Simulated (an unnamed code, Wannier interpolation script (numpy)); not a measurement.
## FeNi: cost and accuracy of the Hall conductivities

Aim: repeat the whole chain for FeNi with tighter settings, and see what each step buys.

Program: the unnamed code. Level of theory: PBE, plane waves, spinors with spin–orbit coupling; Wannier interpolation. Results are calculated unless marked as measured.

## (1) Starting point

Symmetry: P4/mmm, No. 123, tetragonal system. The conventional cell has a = 2.533 Å, b = 2.533 Å, c = 3.582 Å, α = 90.00°, β = 90.00°, γ = 90.00°. Nearest to Fe lie 8 Ni at 2.53 Å and 4 Fe at 2.53 Å. Nearest to Ni lie 8 Fe at 2.53 Å and 4 Ni at 2.53 Å. Farther neighbours are not listed.

As a file:

```cif
data_structure
_symmetry_space_group_name_H-M 'P4/mmm'
_symmetry_Int_Tables_number 123
_cell_length_a 2.5330
_cell_length_b 2.5330
_cell_length_c 3.5820
_cell_angle_alpha 90.000
_cell_angle_beta 90.000
_cell_angle_gamma 90.000
_cell_volume 22.98
loop_
_atom_site_label
_atom_site_type_symbol
_atom_site_symmetry_multiplicity
_atom_site_Wyckoff_symbol
_atom_site_fract_x
_atom_site_fract_y
_atom_site_fract_z
_atom_site_occupancy
Fe1 Fe 1 a 0.00000 0.00000 0.00000 1
Ni1 Ni 1 d 0.50000 0.50000 0.50000 1
```

The cell is taken from the Crystallography Open Database. 

## (2) The state with spin–orbit coupling, the unnamed code

Without spin–orbit coupling the anomalous Hall conductivity of a collinear magnet vanishes, so the run uses two-component states. It also sets the energy scale for the windows of the Wannier step. With the coupling on, the direction of the moments lowers the symmetry and decides which components may be finite. A path through the zone is solved too, as a test for the model.

Starting order: parallel moments, majority spin along (0.00, 0.00, 1.00).

input.yaml

```yaml
crystal:
  lattice:
    - [2.533, 0.0, 0.0]
    - [0.0, 2.533, 0.0]
    - [0.0, 0.0, 3.582]
  atoms:
    - { symbol: Fe, position: [0.0, 0.0, 0.0], spin: 2.8, spin_axis: [0.0, 0.0, 1.0] }
    - { symbol: Ni, position: [0.5, 0.5, 0.5], spin: 1.0, spin_axis: [0.0, 0.0, 1.0] }
kpoints:
  mp_grid: { grid: [7, 7, 5] }
  band_path:
    path:
      - [0.0, 0.0, 0.0]
      - [0.0, 0.5, 0.0]
      - [0.5, 0.5, 0.0]
      - [0.0, 0.0, 0.0]
      - [0.0, 0.0, 0.5]
      - [0.0, 0.5, 0.5]
    npoints: 15
scf:
  occupations: { method: fermi_dirac, width: 0.05 }
  n_extra_bands: 20
  max_iter: 120
hamiltonian:
  xc: pbe
  pseudopotentials: { kind: nc_fr }
magnetization:
  noncollinear: true
  spin_orbit: true
basis:
  ecutwfc: 930.0
output:
  write_bands: true
  eigenvalues: true
checkpoint:
  write: ck
```

Run with:

```bash
$ dft run input.yaml --threads 2 --pin off --max-ram 5120MiB --backend cpu --events-out ev --progress --plain --runs-dir out
```

Numbers of over 12 decimals in the logs are rounded to 6 here.

What it wrote:

```text
Warning: basis.ecutwfc = 930 eV is below the records' recommended 1333.357926 eV, and the density's cutoff is lower with it unless basis.ecutrho_ratio is high enough to keep the records' density cutoff: compare with a run at a higher cutoff
scf.n_extra_bands = 20 over 34 filled bands (N_el = 34.0): the run solves 54 bands
Engine: dft, aarch64-unknown-linux-gnu
Pseudopotentials: kind: nc_fr
[...]
k-point 0: bands = [... 30 lower, 17.2796, 17.4056, 17.4858, 17.6842, 18.5449, 19.7800, 19.8565, 20.2870, ... 16 higher]
  k-point 1: bands = [... 30 lower, 17.1355, 17.2194, 17.2250, 17.6865, 18.0070, 18.3664, 19.2243, 19.5224, ... 16 higher]
  k-point 2: bands = [... 30 lower, 16.6815, 16.9156, 17.0458, 17.0524, 17.1801, 17.7288, 18.5395, 19.1090, ... 16 higher]
  k-point 29: bands = [... 30 lower, 17.1640, 17.5479, 17.5855, 18.4552, 19.4219, 20.2216, 22.5130, 23.3853, ... 16 higher]
[key lines of the parts left out:]
SCF converged after 17 iterations
Magnetization: |M| = 3.3419 μB,  M = (-0.0000, -0.0000, +3.3419) μB
Free energy (F): -7973.977198 eV
Fermi energy:    18.038605 eV
```

The job ended after 35 s (2 threads of Arm Neoverse V2, shared host; peak memory 0.49 GiB).

Numbers from this step:

```yaml
fermi_energy: 18.04 eV
magnetization: 3.342 μB
```

The run ends ferromagnetic, in the typed pattern.

The cutoff lies under the one recommended for these potentials, to save time; total energies need not be converged at it.

## (3) Overlaps and projections

Hall sums need up to millions of k-points, far too many to solve directly. Wannier functions carry the Hamiltonian from a coarse mesh to any point. States in the frozen window are kept exactly on the mesh, and the wide outer window gives the s and p orbitals states to project on.

Trial orbitals: Fe 4s, Fe 4p, Fe 3d, Ni 4s, Ni 4p and Ni 3d (36 spinor functions). The windows are counted from the Fermi energy of the run before: outer to 48.0 eV above it, frozen to 2.0 eV.

input.yaml, the sections that differ from step 2:

```yaml
kpoints:
  mp_grid: { grid: [7, 7, 5] }
checkpoint:
  read: ck
  post_process_only: true
output:
  wannier:
    kmesh: [5, 5, 3]
    projections:
      - { species: Fe, l: s, shell: 4 }
      - { species: Fe, l: p, shell: 4 }
      - { species: Fe, l: d, shell: 3 }
      - { species: Ni, l: s, shell: 4 }
      - { species: Ni, l: p, shell: 4 }
      - { species: Ni, l: d, shell: 3 }
    seedname: w
    disentanglement:
      window: [9.12, 66.04]
      frozen_window: [9.12, 20.04]
      conv_tol: 1.0e-07
      mix: 1.0
    minimise: true
    conv_tol: 1.0e-05
    max_iter: 1500
    write_tb: true
    ahc: { kmesh: [20, 20, 12], sigma_tolerance_s_per_cm: 10.0 }
# crystal, scf, hamiltonian, magnetization, basis: as in step 2
```

What it wrote:

```text
[...]
Fe: the file doesn't list 4p, so it is added from the neutral free atom
Ni: the file doesn't list 4p, so it is added from the neutral free atom
[...]
Crystal: 2 atoms, lattice volume = 22.982 Å³
Basis set: ecut = 930 eV, 1465 PW (Γ)
Bands: 54, of which v1, the nominal top of the filled ones, is band 34 counted from 1 (33 counted from 0)
Symmetry: 8 space group operations + 8 with time reversal
[...]
WARN: <dir> 428 periodic images of 428 elements of H(R) lie 4.88e-4 to 1.95e-3 Å beyond their element's nearest image, near the 9.77e-4 Å window within which an element is shared among its images; whether they share it moves the interpolated H(k) by 6.6e-2 eV (Frobenius norm, root mean square over the Brillouin zone); at the model's own mesh points H(k) does not change
[key lines of the parts left out:]
Magnetization: |M| = 3.3419 μB,  M = (+0.0000, -0.0000, +3.3419) μB
Free energy (F): -7973.977198 eV
Fermi energy:    18.038605 eV
```

Elapsed: 1.9 min, on 2 threads; peak memory 0.56 GiB; 3.8 min of CPU time.

This step gave:

* gauge-invariant spread: 19.41 Å²
* total spread: 24.71 Å²
* line searches of the spread: 49
* subspace iterations: 54
* mean miss of frozen states between mesh points: 0.007341 eV

The run warns that some states missed the solver's threshold; the test on the path below shows whether that reached the model.

## (4) Sums over the zone

Now the model is summed over the zone. Several meshes show the convergence; the finer ones use the symmetry of the state to skip equivalent points.

A script picks the subspace from the projections, lowers the spread by a short descent, and takes spin and orbital operators from the orthonormalised projections. Pairs of states closer than 0.02 eV are damped in the spin and orbital sums (the key broadening serves the optics alone). Meshes are rounded to multiples of the Wannier mesh, and the results are averaged over the point group, which imposes its zeros and equalities. The tops of the windows are set anew from the energies on the Wannier mesh. Vectors are given as (σ_yz, σ_zx, σ_xy). The axis is that of the majority spin, which the programs print as a positive magnetization (up less down electrons); the magnetic moment of electrons points against their spin, so papers that count along it give the other sign.

berry.in

```
seed = w
model = projections
fermi_energy = 18.03860
temperature = 200
threads = 2
electrons = 18
moments = -0.000 -0.000 2.623  0.000 -0.000 0.710
meshes = 15 15 9  35 35 21  50 50 30
reduce_mesh = true
outer_window = 9.12 62.45
frozen_window = 9.12 20.04
subspace_iterations = 15
spread_steps = 150
start = atomic
broadening = 0.2
plane = -0.5 -0.5 -0.0  1 0 0  0 1 0
plane_points = 61
node_window = 0.2
node_mesh = 14
tight_binding_limit = true
bands_file = bands.tsv
path = 0 0 0  0 0.5 0  0.5 0.5 0  0 0 0  0 0 0.5  0 0.5 0.5
check_window = 1.5
```

Run with:

```bash
$ python berry.py berry.in
```

What it wrote:

```text
Wannier interpolation of Berry-phase quantities

 bands 84, functions 36, k-points 75 (5 5 3), neighbours 6
 states in the outer window: 53 to 67; frozen: 20 to 23
 subspace: Omega_I = 20.1753 A^2 after 15 iterations; least singular value of the projections 8.25e-02; spread descent 16 steps; share on the trial orbitals 0.9902
 total spread 32.7668 A^2
   n      centre (A)                     spread (A^2)
   1    0.0000    0.0000    0.0000     1.3626
   2    0.0000    0.0000    0.0000     1.4013
   3    0.0000    0.0000    0.0000     1.5583
   4    0.0000    0.0000    0.0000     1.6105
   5    0.0000    0.0000    0.0000     1.5672
   6    0.0000    0.0000    0.0000     1.6198
[...]
sums are averaged over 16 operations of the point group (8 with time reversal)
 Fermi level of the model for 18 electrons at 200 K: 18.0687 eV (+30 meV from the typed one)

 bands on the path within 1.5 eV of the Fermi level: miss against the run's own, r.m.s. 23.7 meV, largest 183 meV (1468 levels)
 model ready after 6 s

 anomalous Hall conductivity at the Fermi level (S/cm)
   mesh            T = 0: yz          zx          xy    |  T: yz          zx          xy       seconds   points summed
   15   15    9          0.0         0.0      -134.8  |         0.0         0.0      -161.0       2.8      2025
   35   35   21          0.0         0.0      -225.0  |         0.0         0.0      -162.0       4.1      3000
   50   50   30          0.0         0.0      -123.4  |         0.0         0.0      -148.4      12.5      9450
 mesh 15 15 9: spin Hall z:xy x:yz y:zx      99.1    1142.0     113.2; orbital    1578.8    2404.2    1802.9; Nernst   0.000   0.000   0.253
 mesh 35 35 21: spin Hall z:xy x:yz y:zx     115.1     451.2     205.0; orbital    1413.4    2291.8    1790.5; Nernst   0.000   0.000  -0.497
 mesh 50 50 30: spin Hall z:xy x:yz y:zx      95.4     184.3     141.5; orbital    1437.1    2292.3    1801.7; Nernst   0.000   0.000  -0.144
 without the off-diagonal position elements, mesh 35 35 21, at T:         0.0         0.0      -156.5
 largest part removed by the averaging on the shifted mesh 15 15 9 (noise of model and mesh): ahc 22, shc 2201, ohc 166

 at the Fermi level, T = 200 K: states below 17.999, density of states 1.305 /eV a cell
 anomalous Nernst conductivity yz zx xy (A/(m K)):     0.000     0.000    -0.144
 plasma energies xx yy zz (eV):    6.762    6.762    6.051
 spin moment of the model (muB):    0.000    0.000    3.362
 orbital moment about the atoms (muB):   0.0000   0.0000   0.1027
 spin Hall conductivity ((hbar/e) S/cm); rows current, columns field
   x         0.0        0.0        0.0
             0.0        0.0      184.3
             0.0     -141.5        0.0
   y         0.0        0.0     -184.3
             0.0        0.0        0.0
           141.5        0.0        0.0
   z         0.0       95.4        0.0
           -95.4        0.0        0.0
             0.0        0.0        0.0
 orbital (atom-centred) Hall conductivity ((hbar/e) S/cm); rows current, columns field
   x         0.0        0.0        0.0
             0.0        0.0     2292.3
             0.0    -1801.7        0.0
   y         0.0        0.0    -2292.3
             0.0        0.0        0.0
          1801.7        0.0        0.0
   z         0.0     1437.1        0.0
         -1437.1        0.0        0.0
             0.0        0.0        0.0
[...]
curvature map on 61 x 61 points: largest |Omega| x y z (A^2)        0.0        0.0       15.5

 touching points of neighbouring bands within 0.2 eV: 14 found (8 s; the search isn't exhaustive)
    k (fractional)              lower band  E-EF (eV)  Chern number
  -0.1933  -0.1933   0.1720       18      -0.198 line or unresolved
  -0.4992   0.0110  -0.5000       19      -0.155 line or unresolved
   0.0110  -0.4992  -0.5000       19      -0.155 line or unresolved
   0.1454  -0.4967   0.0000       17       0.039 line or unresolved
  -0.4967   0.1454   0.0000       17       0.039 line or unresolved
  -0.1453   0.4993   0.0000       17       0.039 line or unresolved
   0.4993  -0.1453   0.0000       17       0.039 line or unresolved
   0.1933   0.1933  -0.1720       18      -0.198 line or unresolved
  -0.1933  -0.1933  -0.1720       18      -0.198 line or unresolved
   0.1933   0.1933   0.1720       18      -0.198 line or unresolved
   0.1933  -0.1933  -0.1720       18      -0.198 line or unresolved
  -0.1933   0.1933  -0.1720       18      -0.198 line or unresolved
  -0.1933   0.1933   0.1720       18      -0.198 line or unresolved
   0.1933  -0.1933   0.1720       18      -0.198 line or unresolved

 done after 42 s
```

It took 42 s on 2 threads; peak memory 0.45 GiB; 66 s of CPU time.

Counting electrons on the dense mesh moves the Fermi energy by +30 meV from the typed one; the mesh and smearing of the self-consistent run and the miss of the model all enter. All sums of the script use the moved value.

The model follows the run's bands within 1.5 eV of the Fermi energy to 24 meV r.m.s. and 183 meV at worst, inside the 50 and 400 meV that were set as limits.

On the meshes from coarse to fine the Hall conductivity along the spin axis at 200 K reads -161, -162 and -148 S/cm. The last step changes it by about 9 %.

On the meshes from coarse to fine the spin Hall component z:xy at 200 K reads 99, 115 and 95 (hbar/e) S/cm. The last step changes it by about 21 %, so the sum is not converged.

T = 200 K, mesh [50, 50, 30]. The anomalous Hall conductivity, xy by shift of the Fermi energy, zero at the neutral filling:

| shift of the Fermi energy (eV) | anomalous Hall conductivity, xy (S/cm) |
| --- | --- |
| -1.50 | 344 |
| -1.40 | 910 |
| -1.30 | 244 |
| -1.20 | -174 |
| -1.10 | -3144 |
| -1.00 | -3167 |
| -0.90 | -1657 |
| -0.80 | -1325 |
| -0.65 | -930 |
| -0.55 | -876 |
| -0.45 | -737 |
| -0.35 | -458 |
| -0.25 | -295 |
| -0.15 | -264 |
| -0.05 | -196 |
| 0.00 | -148 |
| 0.05 | -151 |
| 0.15 | -160 |
| 0.25 | -47.7 |
| 0.35 | -34.9 |
| 0.45 | 152 |
| 0.55 | 255 |
| 0.65 | 120 |
| 0.80 | 238 |
| 0.90 | 290 |
| 1.00 | -143 |
| 1.10 | 127 |
| 1.20 | 473 |
| 1.30 | 175 |
| 1.40 | -221 |
| 1.50 | 490 |

T = 200 K, mesh [50, 50, 30]. Spin Hall conductivity, z:xy against shift of the Fermi energy, zero at the neutral filling:

| shift of the Fermi energy (eV) | spin Hall conductivity, z:xy ((hbar/e) S/cm) |
| --- | --- |
| -1.50 | -290 |
| -1.35 | 307 |
| -1.20 | 627 |
| -1.05 | 927 |
| -0.95 | 523 |
| -0.80 | 666 |
| -0.65 | 409 |
| -0.50 | 181 |
| -0.35 | 143 |
| -0.20 | 136 |
| -0.05 | 109 |
| 0.00 | 95.4 |
| 0.05 | 92.1 |
| 0.20 | 88 |
| 0.35 | 83.6 |
| 0.50 | 145 |
| 0.65 | 290 |
| 0.80 | 371 |
| 0.95 | -16.4 |
| 1.05 | -39.6 |
| 1.20 | 280 |
| 1.35 | 12 |
| 1.50 | 17.1 |

## (5) Self-consistent run, the unnamed code

The chain is run anew with the cutoff, the self-consistent mesh, the Wannier mesh and the top of the frozen window raised together, so their effects aren't told apart.

Starting order: parallel moments, majority spin along (0.00, 0.00, 1.00).

input.yaml, the sections that differ from step 3:

```yaml
kpoints:
  mp_grid: { grid: [8, 8, 6] }
  band_path:
    path:
      - [0.0, 0.0, 0.0]
      - [0.0, 0.5, 0.0]
      - [0.5, 0.5, 0.0]
      - [0.0, 0.0, 0.0]
      - [0.0, 0.0, 0.5]
      - [0.0, 0.5, 0.5]
    npoints: 15
basis:
  ecutwfc: 1070.0
output:
  write_bands: true
  eigenvalues: true
checkpoint:
  write: ck
# crystal, scf, hamiltonian, magnetization: as in step 3
```

Run with:

```bash
$ dft run input.yaml --threads 2 --pin off --max-ram 5120MiB --backend cpu --events-out ev --progress --plain --runs-dir out
```

What it wrote:

```text
[...]
Crystal: 2 atoms, lattice volume = 22.982 Å³
Basis set: ecut = 1070 eV, 1875 PW (Γ)
Bands: 54, of which v1, the nominal top of the filled ones, is band 34 counted from 1 (33 counted from 0)
Symmetry: 8 space group operations + 8 with time reversal
[...]
k-points: 60 of 384 (time reversal used)
[...]
k-point 0: bands = [... 30 lower, 17.2703, 17.4056, 17.4850, 17.6672, 18.5150, 19.7913, 19.8681, 20.2617, ... 16 higher]
  k-point 1: bands = [... 30 lower, 17.2266, 17.2298, 17.3139, 17.6772, 18.1749, 18.8254, 19.4533, 19.6146, ... 16 higher]
  k-point 2: bands = [... 30 lower, 16.8660, 17.0107, 17.0436, 17.1582, 17.1654, 17.6991, 18.6746, 19.2287, ... 16 higher]
  k-point 59: bands = [... 30 lower, 17.2803, 17.3474, 17.6887, 18.4590, 19.3883, 20.5331, 25.4970, 25.5480, ... 16 higher]
[key lines of the parts left out:]
SCF converged after 16 iterations
Magnetization: |M| = 3.3966 μB,  M = (+0.0000, +0.0000, +3.3966) μB
Free energy (F): -7975.456747 eV
Fermi energy:    18.004455 eV
```

Run time: 71 s. Hardware: 2 threads; peak memory 0.62 GiB; 2.3 min of CPU time.

Read from the output:

```
Fermi energy  : 18.00 eV
magnetization : 3.397 μB
```

The run ends ferromagnetic, in the typed pattern.

Against the run before, the free energy moves by -740 meV an atom.

## (6) The Wannier set

The Wannier step is made anew for this run.

Trial orbitals: Fe 4s, Fe 4p, Fe 3d, Ni 4s, Ni 4p and Ni 3d (36 spinor functions). The windows are counted from the Fermi energy of the run before: outer to 48.0 eV above it, frozen to 3.0 eV.

input.yaml, the sections that differ from step 5:

```yaml
kpoints:
  mp_grid: { grid: [8, 8, 6] }
checkpoint:
  read: ck
  post_process_only: true
output:
  wannier:
    kmesh: [5, 5, 4]
    projections:
      - { species: Fe, l: s, shell: 4 }
      - { species: Fe, l: p, shell: 4 }
      - { species: Fe, l: d, shell: 3 }
      - { species: Ni, l: s, shell: 4 }
      - { species: Ni, l: p, shell: 4 }
      - { species: Ni, l: d, shell: 3 }
    seedname: w
    disentanglement:
      window: [9.1, 66.0]
      frozen_window: [9.1, 21.0]
      conv_tol: 1.0e-07
      mix: 1.0
    minimise: true
    conv_tol: 1.0e-05
    max_iter: 1500
    write_tb: true
    ahc: { kmesh: [20, 20, 16], sigma_tolerance_s_per_cm: 25.0 }
# crystal, scf, hamiltonian, magnetization, basis: as in step 5
```

What it wrote:

```text
[...]
Fe: the file doesn't list 4p, so it is added from the neutral free atom
Ni: the file doesn't list 4p, so it is added from the neutral free atom
[...]
Crystal: 2 atoms, lattice volume = 22.982 Å³
Basis set: ecut = 1070 eV, 1875 PW (Γ)
Bands: 54, of which v1, the nominal top of the filled ones, is band 34 counted from 1 (33 counted from 0)
Symmetry: 8 space group operations + 8 with time reversal
[...]
k-point 0: bands = [... 30 lower, 17.2703, 17.4056, 17.4850, 17.6672, 18.5150, 19.7913, 19.8681, 20.2617, ... 16 higher]
  k-point 1: bands = [... 30 lower, 17.2266, 17.2298, 17.3139, 17.6772, 18.1749, 18.8254, 19.4533, 19.6146, ... 16 higher]
  k-point 2: bands = [... 30 lower, 16.8660, 17.0107, 17.0436, 17.1582, 17.1654, 17.6991, 18.6746, 19.2287, ... 16 higher]
  k-point 59: bands = [... 30 lower, 17.2803, 17.3474, 17.6887, 18.4590, 19.3883, 20.5331, 25.4970, 25.5480, ... 16 higher]
[...]
[key lines of the parts left out:]
Magnetization: |M| = 3.3966 μB,  M = (-0.0000, +0.0000, +3.3966) μB
Free energy (F): -7975.456747 eV
Fermi energy:    18.004455 eV
```

Run time: 2.8 min. Hardware: 2 threads; peak memory 1.2 GiB.

Numbers from this step:

```yaml
gauge_invariant_spread: 19.83 Å²
total_spread: 25.31 Å²
line_searches_of_the_spread: 68
subspace_iterations: 53
mean_miss_of_frozen_states_between_mesh_points: 0.006576 eV
```

The run warns that some states missed the solver's threshold; the test on the path below shows whether that reached the model.

(Part 1 of 2 ends here.)

[Logs and program files are shortened in this print: banners, set-up blocks, solver, clock and traceback lines can be left out without a mark of their own.]

[Logs are printed without paths, hosts, clocks, repeated set-up lines and the standing remarks that a program may print on its own settings, such as how far it seeks lower states.]

[Hosts, paths, dates, database ids (printed as entryN), source tags and the programs' standing remarks are cut or masked in the printed files.]

[Where a cell is said to come from a database of computed structures, the database is the Materials Project.]

[Lattice constants of own cells that a recipe calls measured were typed without a cited source.]
